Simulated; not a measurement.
# Phonon-limited resistivity of LuAl2 (Fd-3m)

How good a conductor is LuAl2 (Fd-3m) when only phonons scatter, and how much computing does the answer need?

Main program and level: unnamed code; DFT PBEsol, scalar-relativistic, plane waves, PAW.

Experimental background.

“Strongly hybridized electronic structure of YbAl2: An angle-resolved photoemission study” (2012, arxiv:1210.7296) quotes from earlier work for LuAl2 (literature value for the reference compound): Sommerfeld coefficient γ (electronic specific heat coefficient, per mol formula unit) 5.7 mJ/(mol K²).

## Step 1: The structure

Symmetry: Fd-3m, No. 227, cubic system. Conventional cell: a = 7.712 Å, b = 7.712 Å, c = 7.712 Å, α = 90.00°, β = 90.00°, γ = 90.00°. Nearest to Lu lie 12 Al at 3.20 Å and 4 Lu at 3.34 Å. Al has 6 Al at 2.73 Å and 6 Lu at 3.20 Å nearest. Farther neighbours are not listed.

## Step 2: Relaxing cell and atoms

Lattice constant and positions set the bands and the force constants, so the cell is relaxed first.

File input.yaml:

```yaml
crystal:
  lattice:
    - [0.0, 3.8561654466, 3.8561654466]
    - [3.8561654466, 0.0, 3.8561654466]
    - [3.8561654466, 3.8561654466, 0.0]
  atoms:
    - { symbol: Lu, position: [0.5, 0.5, 0.5] }
    - { symbol: Lu, position: [0.75, 0.75, 0.75] }
    - { symbol: Al, position: [0.125, 0.125, 0.125] }
    - { symbol: Al, position: [0.625, 0.125, 0.125] }
    - { symbol: Al, position: [0.125, 0.625, 0.125] }
    - { symbol: Al, position: [0.125, 0.125, 0.625] }
kpoints:
  mp_grid: { grid: [6, 6, 6] }
hamiltonian:
  xc: pbesol
scf:
  occupations: { method: gaussian, width: 0.1 }
output:
  forces: true
  stress: true
  eigenvalues: true
relax:
  adjacent_minimum: "off"
  f_tol: 0.005
  max_steps: 80
  cell: { stress_tol: 0.05 }
```

Command:

```sh
$ dft run input.yaml --threads 16 --pin off --max-ram 61440MiB --backend cuda --events-out ev --progress --plain --runs-dir out
```

Numbers of over 12 decimals in the logs are rounded to 6 here.

Log:

```text
Engine: dft, aarch64-unknown-linux-gnu
Pseudopotentials: kind: paw
Pseudopotential: Lu, paw, valence charge 25, recommended cutoff 420 eV (normal), Lu.paw
Pseudopotential: Al, paw, valence charge 3, recommended cutoff 420 eV (normal), Al.paw
Functional definition: PBEsol
  exchange = pbesol_x
  correlation = pbesol_c
[...]
Crystal: 6 atoms, lattice volume = 114.682 Å³
Basis set: ecut = 420 eV, 2229 PW (Γ), exchange–correlation on 80×80×80 points (8 copies of the dense FFT grid, shifted against one another)
Bands: 38, of which v1, the nominal top of the filled ones, is band 31 counted from 1 (30 counted from 0)
Symmetry: 48 space group operations
Space group: Fd-3m (ITA 227), of the structure as read, at distance tolerance 4.9e-5 Å
k-points: 16 of 216
Non-local potential: Lu, projectors of the file, l = 0: 3, l = 1: 2, l = 2: 2, l = 3: 3
Non-local potential: Al, projectors of the file, l = 0: 2, l = 1: 2, l = 2: 1
PAW form: soft (Blöchl's): semilocal exchange-correlation on the pseudo side does not see the compensation charge
PAW frozen core: Lu, regenerated for the run's functional, and the local potential with it (the file was generated under x = pbe(κ = 0.804, μ = 0.219515), c = pbe(β = 0.066725))
PAW frozen core: Al, regenerated for the run's functional, and the local potential with it (the file was generated under x = pbe(κ = 0.804, μ = 0.219515), c = pbe(β = 0.066725))
PAW one-centre angular grid: Lu, 590 points (default); XC on 64 Gauss nodes
PAW one-centre angular grid: Al, 110 points (default); XC on 64 Gauss nodes
Initial density: superposition of atomic densities (neutral atoms: chi_scale 0, normalization atom), corrected by the library's trained network
Initial wavefunctions: pseudopotential atomic-orbital guess
[...]
Functional: x = pbesol(κ = 0.804, μ = 0.123457), c = pbesol(β = 0.046)
SCF iter   1: F=—  HF=-31324.142972 eV  |F-HF|=—  |Δ(HF+E_count)|=         —  Δρ=1.52e-3  dr2=2.13e-3  ethr=1.77e-3  ⟨swp⟩=9.1  Hψ=3254  notcnv=0
preconditioner: auto → Kerker (q_TF=auto, 2.462 Å⁻¹)  [metal: Δε(μ)=0.017 eV  Ē_g=6.418 eV  σ=0.100 eV  W_gap=0.09  n_scr=26 (ndim 8)  ℏωp=23.5 eV  f_vac=0.000  D(μ)=3.48/eV (n_scr^D=26)]
SCF iter   2: F=—  HF=-31324.140338 eV  |F-HF|=—  |Δ(HF+E_count)|=   2.63e-3  Δρ=9.77e-4  dr2=9.49e-4  ethr=3.43e-6  ⟨swp⟩=3.1  Hψ=1655  notcnv=0  defer=3
[...]
SCF iter   7: F=-31324.140048 eV  HF=-31324.140048 eV  |F-HF|=5.53e-9  |Δ(HF+E_count)|=   2.09e-8  Δρ=2.91e-6  dr2=7.01e-9  ethr=5.75e-11  ⟨swp⟩=6.0  Hψ=2933  notcnv=0
SCF 1 converged in 7 iterations: F = -31324.140048 eV  dr2 = 7.01e-9
  greatest PAW one-centre occupation: 0.998 electrons in one spin orbital (limit 2), on the Lu atom at site 1 (counted from 0), in its partial waves of l = 0
relax step   1: F+E_penalty+E_count = -31324.14004809 eV  Δ(F+E_penalty+E_count) = +0.000e0 eV  max|allowed force component| = 5.975e-18 eV/Å  Δτ_max = 0.0000 Å  P = -1.327 GPa  Ω = 114.682 Å³  (7 SCF iters, dr2 threshold 1.00e-7 eV, accepted)
[...]
Crystal: 6 atoms, lattice volume = 112.114 Å³
Basis set: ecut = 420 eV, 2133 PW (Γ), exchange–correlation on 80×80×80 points (8 copies of the dense FFT grid, shifted against one another)
[...]
iter 1 solved again at ethr=9.38e-7 eV; its pass at ethr=3.10e-3 eV (dr2=5.81e-4 eV) is discarded
SCF iter   1: F=—  HF=-31324.147118 eV  |F-HF|=—  |Δ(HF+E_count)|=         —  Δρ=9.14e-4  dr2=5.51e-4  ethr=9.38e-7  ⟨swp⟩=3.6  Hψ=4189  notcnv=0
preconditioner: auto → Kerker (q_TF=auto, 2.472 Å⁻¹)  [metal: Δε(μ)=0.013 eV  Ē_g=11.048 eV  σ=0.100 eV  W_gap=0.07  n_scr=26 (ndim 8)  ℏωp=26.7 eV  f_vac=0.000  D(μ)=3.58/eV (n_scr^D=26)]
SCF iter   2: F=—  HF=-31324.146807 eV  |F-HF|=—  |Δ(HF+E_count)|=   3.11e-4  Δρ=2.94e-4  dr2=1.49e-4  ethr=8.89e-7  ⟨swp⟩=3.0  Hψ=1275  notcnv=0
[...]
SCF iter   6: F=-31324.146611 eV  HF=-31324.146611 eV  |F-HF|=4.47e-8  |Δ(HF+E_count)|=   6.96e-7  Δρ=8.24e-6  dr2=5.77e-8  ethr=9.68e-10  ⟨swp⟩=9.1  Hψ=3810  notcnv=0
SCF 2 converged in 6 iterations: F = -31324.146611 eV  dr2 = 5.77e-8
relax step   2: F+E_penalty+E_count = -31324.14661077 eV  Δ(F+E_penalty+E_count) = -6.563e-3 eV  max|allowed force component| = 3.527e-17 eV/Å  Δτ_max = 0.0000 Å  P = +0.658 GPa  Ω = 112.114 Å³  energy of the carried Pulay correction = +8.985e-4 eV  (6 SCF iters, dr2 threshold 6.00e-7 eV, accepted)
[...]
Crystal: 6 atoms, lattice volume = 112.952 Å³
[...]
iter 1 solved again at ethr=6.54e-7 eV; its pass at ethr=3.10e-3 eV (dr2=4.06e-4 eV) is discarded
[...]
SCF iter   5: F=-31324.147986 eV  HF=-31324.147986 eV  |F-HF|=8.34e-8  |Δ(HF+E_count)|=   1.43e-6  Δρ=1.07e-5  dr2=1.20e-7  ethr=9.68e-10  ⟨swp⟩=7.1  Hψ=3973  notcnv=0
SCF 3 converged in 5 iterations: F = -31324.147986 eV  dr2 = 1.20e-7
relax step   3: F+E_penalty+E_count = -31324.14798608 eV  Δ(F+E_penalty+E_count) = -1.375e-3 eV  max|allowed force component| = 1.581e-17 eV/Å  Δτ_max = 0.0000 Å  P = -0.014 GPa  Ω = 112.952 Å³  energy of the carried Pulay correction = +6.031e-4 eV  (5 SCF iters, dr2 threshold 6.00e-7 eV, accepted)
[...]
iter 1 solved again at ethr=2.72e-8 eV; its pass at ethr=3.10e-3 eV (dr2=1.69e-5 eV) is discarded
SCF iter   1: F=—  HF=-31324.147516 eV  |F-HF|=—  |Δ(HF+E_count)|=         —  Δρ=1.80e-5  dr2=1.07e-7  ethr=2.72e-8  ⟨swp⟩=5.5  Hψ=6063  notcnv=0
[...]
SCF iter   2: F=—  HF=-31324.147373 eV  |F-HF|=—  |Δ(HF+E_count)|=   1.44e-4  Δρ=1.21e-5  dr2=1.21e-7  ethr=1.73e-10  ⟨swp⟩=3.2  Hψ=1597  notcnv=0
SCF iter   3: F=—  HF=-31324.147372 eV  |F-HF|=—  |Δ(HF+E_count)|=   4.57e-8  Δρ=7.75e-6  dr2=3.92e-8  ethr=1.73e-10  ⟨swp⟩=2.4  Hψ=1181  notcnv=0
SCF iter   4: F=—  HF=-31324.147372 eV  |F-HF|=—  |Δ(HF+E_count)|=   1.12e-8  Δρ=1.40e-6  dr2=2.04e-9  ethr=6.32e-11  ⟨swp⟩=2.0  Hψ=978  notcnv=0
SCF iter   5: F=—  HF=-31324.147372 eV  |F-HF|=—  |Δ(HF+E_count)|=  7.60e-10  Δρ=4.67e-7  dr2=2.59e-10  ethr=3.28e-12  ⟨swp⟩=2.8  Hψ=1057  notcnv=0
SCF iter   6: F=-31324.147372 eV  HF=-31324.147372 eV  |F-HF|=1.46e-11  |Δ(HF+E_count)|=  9.82e-11  Δρ=9.69e-8  dr2=8.13e-12  ethr=1.00e-12  ⟨swp⟩=7.9  Hψ=3493  notcnv=0
SCF 4 converged in 6 iterations: F = -31324.147372 eV  dr2 = 8.13e-12
relax step   4: F+E_penalty+E_count = -31324.14737247 eV  Δ(F+E_penalty+E_count) = +6.136e-4 eV  max|allowed force component| = 1.484e-17 eV/Å  Δτ_max = 0.0000 Å  P = -0.022 GPa  Ω = 112.952 Å³  stress off target by 2.20e-2 GPa  SCF on the basis re-selected at this cell (its energy is not comparable with the rows above)  (6 SCF iters)
basis re-selected at this cell: Δ(F+E_penalty+E_count) = +6.136e-4 eV, ΔP = -0.008 GPa vs the last step (what re-selecting the basis moved, of the pressure what is left beyond the Pulay correction that the steps carried, after the strain that the cell walked since its last selection, with what the two solves' SCF thresholds leave and, on support functions, any second-order correction that the steps lacked; it is no m [...]
SCF converged after 6 iterations
Free energy (F): -31324.147372 eV
Harris-Foulkes:  -31324.147372 eV  (|F-HF|=1.46e-11)
Internal energy: -31324.129645 eV  (E = F + TS)
E sigma→0 (E₀):  -31324.138509 eV
Entropy (-TS):   -0.017728 eV (-2.955 meV/atom)
Fermi energy:    11.509490 eV
--- Per-component energies (eV) ---
  E_band       = -18.222585
  E_kinetic    = 936.171899
  E_local      = -15938.190915  (includes V_loc(G=0)·N_el)
  E_nonlocal   = 1203.806812
  E_hartree    = 6865.790117
  E_xc         = -593.523933
  E_vxc        = -635.494003  (∫ρ·V_xc dr)
  E_paw        = -16329.880884  (= ΣΔE_a)
  E_vpaw       = 683.903075  (= ΣTr[D̂ρ^β])
  E_aug_tail   = 0.000056  (compensation charges beyond the density's cutoff)
  E_ewald      = -7470.763688
  E_core_change = 2.460891  (= ΣΔE_core)
  E_smearing   = -0.017728  (= −TS)
  E_closure    = -0.000000  (closes the sum)
  Σ components = -31324.147372   (vs F -31324.147372, Δ=0.00e0)
--- Forces (eV/Å), atoms counted from 1 ---
  atom   1  Lu     0.00000000     0.00000000    -0.00000000
  atom   2  Lu    -0.00000000    -0.00000000     0.00000000
  atom   3  Al    -0.00000000    -0.00000000    -0.00000000
  atom   4  Al    -0.00000000     0.00000000     0.00000000
  atom   5  Al     0.00000000    -0.00000000    -0.00000000
  atom   6  Al    -0.00000000    -0.00000000    -0.00000000
  max |Σ_I F_I| component: 5.78e-18 eV/Å
--- Stress (GPa, compression-positive) ---
       -0.021956      -0.000000      -0.000000
       -0.000000      -0.021956      -0.000000
       -0.000000      -0.000000      -0.021956
  P = ⅓ Tr σ = -0.0220 GPa (-0.220 kbar)
--- Band table (eV; the first three rows and the last of 16) ---
  k-point 0: bands = [... 27 lower, 9.0386, 9.0386, 9.0386, 9.5418, 9.5418, 11.3679, 14.1578, 14.1578, ... 3 higher]
  k-point 1: bands = [... 27 lower, 9.3081, 9.3081, 10.1856, 10.1856, 10.2525, 12.3242, 13.2750, 14.2132, ... 3 higher]
  k-point 2: bands = [... 27 lower, 9.6073, 9.6073, 11.0392, 11.0392, 11.1959, 12.6007, 14.0167, 14.1922, ... 3 higher]
  k-point 15: bands = [... 27 lower, 9.0912, 10.7354, 10.7354, 12.1027, 12.1027, 12.8313, 12.8313, 14.0297, ... 3 higher]
--- Relaxed structure (3 steps of the walk, 3 accepted, 1 SCFs on fresh bases) ---
  F+E_penalty+E_count = -31324.14737247 eV   max|allowed force component| = 1.484e-17 eV/Å   (the final SCF, on the basis selected at the relaxed cell)
  cell:  # Å, volume = 112.9524 Å³
    - [0, 3.836676, 3.836676]
    - [3.836676, 0, 3.836676]
    - [3.836676, 3.836676, 0]
  atoms:
    - { symbol: Lu, position: [0.5, 0.5, 0.5] }
    - { symbol: Lu, position: [0.75, 0.75, 0.75] }
    - { symbol: Al, position: [0.125, 0.125, 0.125] }
    - { symbol: Al, position: [0.625, 0.125, 0.125] }
    - { symbol: Al, position: [0.125, 0.625, 0.125] }
    - { symbol: Al, position: [0.125, 0.125, 0.625] }
```

The job ended after 2.5 s (1 × NVIDIA GB200 with 16 threads of Arm Neoverse V2, shared host; peak memory 1.1 GiB; 8.6 s of CPU time).

Relaxation path:

| step | energy less that of the first step (eV) | largest force component (eV/Å) | pressure (GPa) | volume (Å³) |
| --- | --- | --- | --- | --- |
| 1 | 0.0000 | 0.0000 | -1.33 | 114.68 |
| 2 | -0.0066 | 0.0000 | 0.66 | 112.11 |
| 3 | -0.0079 | 0.0000 | -0.01 | 112.95 |
| 4* | -0.0073 | 0.0000 | -0.02 | 112.95 |

Relaxation steps marked * repeat the geometry before them on a plane-wave basis chosen anew for their cell, so energy and pressure can jump there.

Forces are held to the 48 operations that the run works with; a distortion that breaks them can't arise in this run.

| conventional cell, symmetrised | before | after | change |
| --- | --- | --- | --- |
| a (Å) | 7.712 | 7.673 | -0.5 % |
| b (Å) | 7.712 | 7.673 | -0.5 % |
| c (Å) | 7.712 | 7.673 | -0.5 % |
| volume (Å³/atom) | 19.11 | 18.83 | -1.5 % |

Final coordinates:

```cif
data_structure
_symmetry_space_group_name_H-M 'P 1'
_symmetry_Int_Tables_number 1
_cell_length_a 5.4259
_cell_length_b 5.4259
_cell_length_c 5.4259
_cell_angle_alpha 60.000
_cell_angle_beta 60.000
_cell_angle_gamma 60.000
_cell_volume 112.95
loop_
_atom_site_label
_atom_site_type_symbol
_atom_site_fract_x
_atom_site_fract_y
_atom_site_fract_z
_atom_site_occupancy
Lu1 Lu 0.50000 0.50000 0.50000 1
Lu2 Lu 0.75000 0.75000 0.75000 1
Al3 Al 0.12500 0.12500 0.12500 1
Al4 Al 0.62500 0.12500 0.12500 1
Al5 Al 0.12500 0.62500 0.12500 1
Al6 Al 0.12500 0.12500 0.62500 1
```

Numbers from this step:

```
pressure          : -0.02196 GPa
volume per atom   : 18.83 Å³
metallic on mesh  : yes
gap on the k-mesh : 0 eV
```

The largest force is now zero by symmetry and the largest stress component 0.022 GPa, small enough for phonons.

## Step 3: Coupling and resistivity: q 2×2×2, k 6×6×6, scattering 12×12×12

Phonons, couplings and the Boltzmann equation in one run.

File input.yaml:

```yaml
crystal:
  lattice:
    - [0.0, 3.8366761489, 3.8366761489]
    - [3.8366761489, 0.0, 3.8366761489]
    - [3.8366761489, 3.8366761489, 0.0]
  atoms:
    - { symbol: Lu, position: [0.5, 0.5, 0.5] }
    - { symbol: Lu, position: [0.75, 0.75, 0.75] }
    - { symbol: Al, position: [0.125, 0.125, 0.125] }
    - { symbol: Al, position: [0.625, 0.125, 0.125] }
    - { symbol: Al, position: [0.125, 0.625, 0.125] }
    - { symbol: Al, position: [0.125, 0.125, 0.625] }
kpoints:
  mp_grid: { grid: [6, 6, 6] }
hamiltonian:
  xc: pbesol
scf:
  occupations: { method: methfessel_paxton, width: 0.2 }
output:
  eigenvalues: true
phonons:
  method: dfpt
  qmesh: [2, 2, 2]
  temperatures: { t_max: 1000, t_step: 50 }
  qpath:
    path:
      - [[0.0, 0.0, 0.0], [0.5, 0.0, 0.5], [0.625, 0.25, 0.625]]
      - [[0.375, 0.375, 0.75], [0.0, 0.0, 0.0], [0.5, 0.5, 0.5], [0.5, 0.25, 0.75], [0.5, 0.0, 0.5]]
    npoints: 6
  electrical_resistivity:
    mesh: [12, 12, 12]
    temperatures: [20.0, 50.0, 80.0, 100.0, 150.0, 200.0, 273.0, 300.0, 400.0, 500.0, 600.0, 800.0]
  superconductivity: { mesh: [12, 12, 12] }
```

Log:

```text
Warning: phonons: the dynamical matrix that this run interpolates holds no multipole term above the dipole-dipole one, and a site of this crystal is no centre of inversion, so its interpolated transverse optical and acoustic branches and sound speeds can stay off near Gamma, and the density of states and the thermodynamics with them. What a run solves at a wave vector of phonons.qpoints, Gamma apart, where the deck admits one, is free of this, and under fd what a larger phonons.supercell samples
[...]
Crystal: 6 atoms, lattice volume = 112.952 Å³
Basis set: ecut = 420 eV, 2229 PW (Γ), exchange–correlation on 80×80×80 points (8 copies of the dense FFT grid, shifted against one another)
Bands: 38, of which v1, the nominal top of the filled ones, is band 31 counted from 1 (30 counted from 0)
Symmetry: 48 space group operations
k-points: 16 of 216
[...]
SCF iter   1: F=—  HF=-31324.142731 eV  |F-HF|=—  |Δ(HF+E_count)|=         —  Δρ=1.61e-3  dr2=2.21e-3  ethr=1.77e-3  ⟨swp⟩=9.0  Hψ=3251  notcnv=0
[...]
SCF iter   2: F=—  HF=-31324.140844 eV  |F-HF|=—  |Δ(HF+E_count)|=   1.89e-3  S|Δr|=    0.00e0  Δρ=1.02e-3  dr2=9.20e-4  ethr=3.57e-6  ⟨swp⟩=3.2  Hψ=1642  notcnv=0  defer=1
[...]
SCF iter  10: F=-31324.140532 eV  HF=-31324.140532 eV  |F-HF|=3.64e-12  |Δ(HF+E_count)|=  4.00e-11  S|Δr|=    0.00e0  Δρ=2.53e-8  dr2=5.14e-13  ethr=1.00e-12  ⟨swp⟩=13.0  Hψ=4808  notcnv=0
SCF 1 converged in 10 iterations: F = -31324.140532 eV  dr2 = 5.14e-13
[...]
SCF iter   1: F=—  HF=-31324.140671 eV  |F-HF|=—  |Δ(HF+E_count)|=         —  Δρ=7.28e-7  dr2=1.16e-10  ethr=2.60e-8  ⟨swp⟩=5.6  Hψ=6082  notcnv=0
eigensolver tolerance schedule: the retry pair's looser diagonalisation over-reported the residual by 138178.53 of it (diagonalisation noise at an unbounded share of the residual, at the tolerance the schedule requests for it); recorded, not acted on — ethr = c·dr2/N_el stays at c = 1.0e-1
[...]
SCF iter   2: F=—  HF=-31324.140532 eV  |F-HF|=—  |Δ(HF+E_count)|=   1.39e-4  S|Δr|=    0.00e0  Δρ=3.70e-7  dr2=2.79e-11  ethr=1.00e-12  ⟨swp⟩=5.2  Hψ=2460  notcnv=0
[...]
SCF 2 converged in 4 iterations: F = -31324.140532 eV  dr2 = 6.97e-12
[...]
SCF 3 converged in 10 iterations: F = -31324.140532 eV  dr2 = 5.15e-13
[...]
SCF converged after 10 iterations
[...]
800.00      6.1812e1              no      6.1812e1      6.1812e1      6.1812e1        6.7163e1          6.1019e1
  mean free path at 20 K (of a tensor a third of its trace): 5880 nm by what each carries, 4394 by the Fermi surface alone
[...]
Hall coefficient in a weak field at 80 K (a third of the trace): 2.978e-10 m³/C (as a tensor it moves by 42.1 % between the two finest meshes); by each state's relaxation time: 2.954e-10 m³/C; by a constant relaxation time: 3.429e-10 m³/C
[...]
the resistivity times a path that all electrons share, by the Fermi surface of the deck's mesh alone (a third of the trace): 1.385e-15 Ω·m²
  not converged in the mesh (λ; λ_tr; the resistivity at 20 K by 5.83 %; the resistivity at 50 K by 4.53 %; the resistivity at 80 K by 4.08 %; the resistivity at 100 K by 3.92 %; the resistivity at 150 K by 3.33 %; the resistivity at 200 K by 2.41 %; the resistivity at 500 K by 2.30 %; the resistivity at 600 K by 2.84 %; the resistivity at 800 K by 2.64 %): between neighbouring meshes, the two finest first, λ moves b [...]
  vibrations of 8 cells: unjudged by the run; compare a larger repeat
  the changes of the potential over all sites missed a rigid shift's by 0.00 % (the site terms' by 0.01 %)
  at the force constants' own smearing the fine mesh and the k-points of their solves give squared frequencies that differ by 7.1 % of the larger at the most, at (0, 0, -0.5)
--- Superconductivity: potentials and phonons of a 2×2×2 supercell ---
           mesh         λ    ħω_log (meV)  μ* declared at (meV)
       12×12×12    0.3865          18.585               23.612
          6×6×6    0.3687          18.316               23.291
          3×3×3    0.5904          19.319               24.130
  λ by the species' shares of the modes' patterns: Lu 0.1809, Al 0.2056
  with the Fermi level up to 53.4 meV (the hardest mode) off, states and modes as they are: density of states 1.5834 to 2.2888 /eV of one spin and cell, λ 0.3258 to 0.4542
  transition temperature on the deck's mesh (K), isotropic and anisotropic, restricted to the Fermi surface (FSR) and over the full bandwidth (FBW), and the last with the density of states resolved in a narrower window:
        μ*   McMillan   Allen–Dynes      iso. FSR      iso. FBW    aniso. FSR    aniso. FBW  narrow window
      0.08      1.190         1.210         1.067         1.064         1.101         1.093          1.094
      0.10      0.741         0.752         0.644         0.644         0.671         0.668          0.669
      0.12      0.418         0.424         0.355         0.357         0.375         0.376          0.376
      0.13      0.299         0.303         0.252         0.255         0.269         0.271          0.272
      0.14      0.206         0.209         0.174         0.177         0.187         0.190          0.190
      0.16      0.085         0.086    none_found    none_found    none_found    none_found     none_found
      0.20      0.005         0.006    none_found    none_found    none_found    none_found     none_found
  none_found: no transition down to 0.1 K
  isotope coefficients −∂ln Tc/∂ln M under μ* = 0.13, the force constants as they are, of the isotropic transitions restricted to the Fermi surface and over the full bandwidth: Lu 0.278 and 0.276, Al -0.079 and -0.082
  gaps at the Fermi level over the full bandwidth under μ* = 0.1, 0.167 K: 0.081 to 0.140 meV
[...]
not converged in the mesh (λ, the transition temperature): between neighbouring meshes, the two finest first, λ moves by 4.61 % and 60.12 % and the anisotropic transition temperature over the full bandwidth at μ* = 0.13 by 33.79 % and 1629.80 %; converged means that the two finest part by at most 2.00 % and 5.00 %
  vibrations of 8 cells: unjudged by the run; compare a larger repeat
[...]
```

The job ended after 31 s (1 × NVIDIA GB200 with 16 threads; peak memory 4.1 GiB; 4.6 min of CPU time).

Numbers from this step:

| Property | Result |
| --- | --- |
| zero-point energy | 0.2243 eV/cell |
| share of imaginary modes in the plain interpolation between solved wavevectors | 0 |
| highest frequency, solved or plainly interpolated | 429.9 cm⁻¹ |
| mean sound speed | 3.449 km/s |
| Debye temperature elastic | 386 K |
| Debye temperature (second moment) | 413 K |
| resistivity at 300 K | 24.41 μΩ cm |
| coupling constant λ | 0.3865 |
| density of states at the Fermi level | 1.912 states/eV a spin and cell |
| log mean phonon energy ħω_log | 18.58 meV |
| transport coupling constant λ_tr | 0.4007, 0.4007, 0.4007 (xx, yy, zz) |
| Drude plasma energy | 4.24, 4.24, 4.24 eV (xx, yy, zz) |
| resistivity times mean free path | 13.85, 13.85, 13.85 × 10⁻¹⁶ Ω m² (xx, yy, zz) |
| second-moment phonon energy ħω₂ | 23.61 meV |

Phonon-limited, linearised Boltzmann equation on a 12x12x12 mesh. Resistivity, along x against temperature:

| temperature (K) | resistivity, along x (μΩ cm) |
| --- | --- |
| 20 | 0.0315 |
| 50 | 1.14 |
| 80 | 3.42 |
| 100 | 5.26 |
| 150 | 10.2 |
| 200 | 15.1 |
| 273 | 22.0 |
| 300 | 24.4 |
| 400 | 33.0 |
| 500 | 41.0 |
| 600 | 48.5 |
| 800 | 61.8 |

By its own test the run is not converged in the mesh. λ = 0.387 and 24.4 μΩ cm at 300 K.

(Part 1 of 2 ends here.)

[Logs are printed without paths, hosts, clocks, repeated set-up lines and the standing remarks that a program may print on its own settings, such as how far it seeks lower states.]

[Hosts, paths, dates, database ids (printed as entryN), source tags and the programs' standing remarks are cut or masked in the printed files.]
